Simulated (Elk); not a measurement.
## Mn3GaC: which magnetic order is lowest

A self-consistent run ends on one state, which hangs on the start. Several orders of Mn3GaC are started in Elk and their energies compared.

Calculated with Elk 11.2.3 (patched build); PBE; all-electron APW+lo, Dirac cores, scalar-relativistic bands.

This is a report of a sequence of runs, with most program output left out.

## (1) The structure

The structure is cubic, space group Pm-3m (No. 221). Conventional cell: a = 3.896 Å, b = 3.896 Å, c = 3.896 Å, α = 90.00°, β = 90.00°, γ = 90.00°. Nearest to Mn lie 2 C at 1.95 Å and 4 Ga at 2.75 Å and 8 Mn at 2.75 Å. Nearest to Ga lie 12 Mn at 2.75 Å. Nearest to C lie 6 Mn at 1.95 Å. Farther neighbours are not listed.

As a file:

```cif
data_structure
_symmetry_space_group_name_H-M 'P 1'
_symmetry_Int_Tables_number 1
_cell_length_a 3.8960
_cell_length_b 3.8960
_cell_length_c 3.8960
_cell_angle_alpha 90.000
_cell_angle_beta 90.000
_cell_angle_gamma 90.000
_cell_volume 59.14
loop_
_atom_site_label
_atom_site_type_symbol
_atom_site_fract_x
_atom_site_fract_y
_atom_site_fract_z
_atom_site_occupancy
Mn1 Mn 0.00000 0.50000 0.50000 1
Mn2 Mn 0.50000 0.00000 0.50000 1
Mn3 Mn 0.50000 0.50000 0.00000 1
Ga4 Ga 0.00000 0.00000 0.00000 1
C5 C 0.50000 0.50000 0.50000 1
```

## (2) Run 1 (ferro +++)

Parallel moments need no larger cell; this start tests for a ferromagnetic state only.

Moments are seeded by fields in the spheres (the last three columns under atoms), set against the wanted direction and reduced each loop.

File elk.in:

```
tasks
  0
  33
  73

xctype
  20

rgkmax
  7.0

nempty
  12

swidth
  0.001837

reducebf
  0.5

epsengy
  1e-05

maxscl
  100

lmaxi
  3

spinpol
  .true.

sppath
  './'

avec
  7.36237298154 0.00000000000 0.00000000000
  0.00000000000 7.36237298154 0.00000000000
  0.00000000000 0.00000000000 7.36237298154

atoms
  3
  'Mn.in'
  3
  0.0000000000 0.5000000000 0.5000000000   0.000000 0.000000 -0.175000
  0.5000000000 0.0000000000 0.5000000000   0.000000 0.000000 -0.175000
  0.5000000000 0.5000000000 0.0000000000   0.000000 0.000000 -0.175000
  'Ga.in'
  1
  0.0000000000 0.0000000000 0.0000000000   0.000000 0.000000 0.000000
  'C.in'
  1
  0.5000000000 0.5000000000 0.5000000000   0.000000 0.000000 0.000000

ngridk
  8 8 8

plot3d
  0 0 0
  1 0 0
  0 1 0
  0 0 1
  20 20 20
```

Command:

```console
$ OMP_NUM_THREADS=4 elk
```

Wall time 3.1 min (4 threads of AMD EPYC 9R45, shared host); peak memory 0.44 GiB; 12 min of CPU time.

Spin moment in the muffin-tin sphere by atom:

```tsv
atom	spin moment in the muffin-tin sphere (μB)
Mn1	1.61
Mn2	1.61
Mn3	1.61
Ga4	-0.11
C5	-0.13
```

Read from the output:

```yaml
density_of_states_at_the_fermi_level: 5.558 states/eV/cell
moment_between_the_spheres: 0.1518 μB
magnetization: 4.738 μB
final_state: ferromagnetic
```

After 29 cycles the largest moment stands at 1.61 μB.

## (3) Order 2, typed as ferri ++-

Another pattern of signs weighs the neighbour shells otherwise.

elk.in: that of step 2 with these lines changed.

```diff
@@ -2,4 +2,2 @@
   0
-  33
-  73
 
@@ -46,3 +44,3 @@
   0.5000000000 0.0000000000 0.5000000000   0.000000 0.000000 -0.175000
-  0.5000000000 0.5000000000 0.0000000000   0.000000 0.000000 -0.175000
+  0.5000000000 0.5000000000 0.0000000000   0.000000 0.000000 0.175000
   'Ga.in'
@@ -56,8 +54 @@
   8 8 8
-
-plot3d
-  0 0 0
-  1 0 0
-  0 1 0
-  0 0 1
-  20 20 20
```

Command:

```console
$ OMP_NUM_THREADS=4 elk
```

Run time: 18 min. Hardware: 4 threads; peak memory 0.49 GiB.

Spin moment in the muffin-tin sphere by atom:

```tsv
atom	spin moment in the muffin-tin sphere (μB)
Mn1	1.61
Mn2	1.61
Mn3	1.61
Ga4	-0.11
C5	-0.13
```

Read from the output:

```yaml
density_of_states_at_the_fermi_level: 5.556 states/eV/cell
moment_between_the_spheres: 0.1517 μB
magnetization: 4.737 μB
final_state: ferromagnetic
```

On 1 Mn atom the moment turned against its typed sign.

It lies level with the first start, and its largest moment is 1.61 μB against 1.61 μB.

## (4) Order 3, typed as no spin polarisation

This run holds no moments, which gives a state to set the others against.

File elk.in:

```
tasks
  0

xctype
  20

rgkmax
  7.0

nempty
  12

swidth
  0.001837

epsengy
  1e-05

maxscl
  100

lmaxi
  3

sppath
  './'

avec
  7.36237298154 0.00000000000 0.00000000000
  0.00000000000 7.36237298154 0.00000000000
  0.00000000000 0.00000000000 7.36237298154

atoms
  3
  'Mn.in'
  3
  0.0000000000 0.5000000000 0.5000000000   0.000000 0.000000 0.000000
  0.5000000000 0.0000000000 0.5000000000   0.000000 0.000000 0.000000
  0.5000000000 0.5000000000 0.0000000000   0.000000 0.000000 0.000000
  'Ga.in'
  1
  0.0000000000 0.0000000000 0.0000000000   0.000000 0.000000 0.000000
  'C.in'
  1
  0.5000000000 0.5000000000 0.5000000000   0.000000 0.000000 0.000000

ngridk
  8 8 8
```

Command:

```console
$ OMP_NUM_THREADS=4 elk
```

Elapsed: 16 s, on 4 threads; peak memory 0.18 GiB.

Read from the output:

```yaml
density_of_states_at_the_fermi_level: 10.92 states/eV/cell
final_state: non-magnetic (no spin polarisation)
```

It lies 206 meV a seeded atom over the first start.

## (5) The states side by side

These are free energies at a smearing of 0.05 eV, so its entropy term is in the differences. They are divided by the number of seeded atoms, so that cells of unlike size compare.

Orders:

```tsv
start	final state	typed order kept	energy over the lowest (meV a seeded atom)	largest sphere moment (μB)	net moment (μB a primitive cell)	DOS at the Fermi level (states/eV a primitive cell)	mesh matched	CPU time (s)
ferro +++	ferromagnetic	yes	0.09505	1.607	4.738	5.558	yes	711.8
ferri ++-	ferromagnetic	no	0	1.607	4.737	5.556	yes	4163
no spin polarisation	non-magnetic	-	206.5	0	0	10.92	yes	56.96
```

## (6) What came out

| Item | Value |
| --- | --- |
| lowest state found | ferromagnetic (typed ferri ++-) |
| largest site moment | 1.61 μB |
| next state | non-magnetic, 206 meV a seeded atom higher |
| energy gained by spin polarisation | 206 meV a seeded atom |

The lowest state found is ferromagnetic, reached from the start ferri ++-, with moments up to 1.61 μB. All starts that keep moments end in one and the same state, so no two orders were compared. 1 start left the typed pattern (a sign turned or a seeded moment died), so such an energy belongs to the state reached, not the one typed. This is the lowest of 3 finished starts, no proof of the ground state. A linearisation energy was not found in some loops, which can move the energies.

[Logs and program files are shortened in this print: banners, set-up blocks, solver, clock and traceback lines can be left out without a mark of their own.]

[Logs are printed without paths, hosts, clocks, repeated set-up lines and the standing remarks that a program may print on its own settings, such as how far it seeks lower states.]

[Hosts, paths, dates, database ids (printed as entryN), source tags and the programs' standing remarks are cut or masked in the printed files.]

[Where a cell is said to come from a database of computed structures, the database is the Materials Project.]
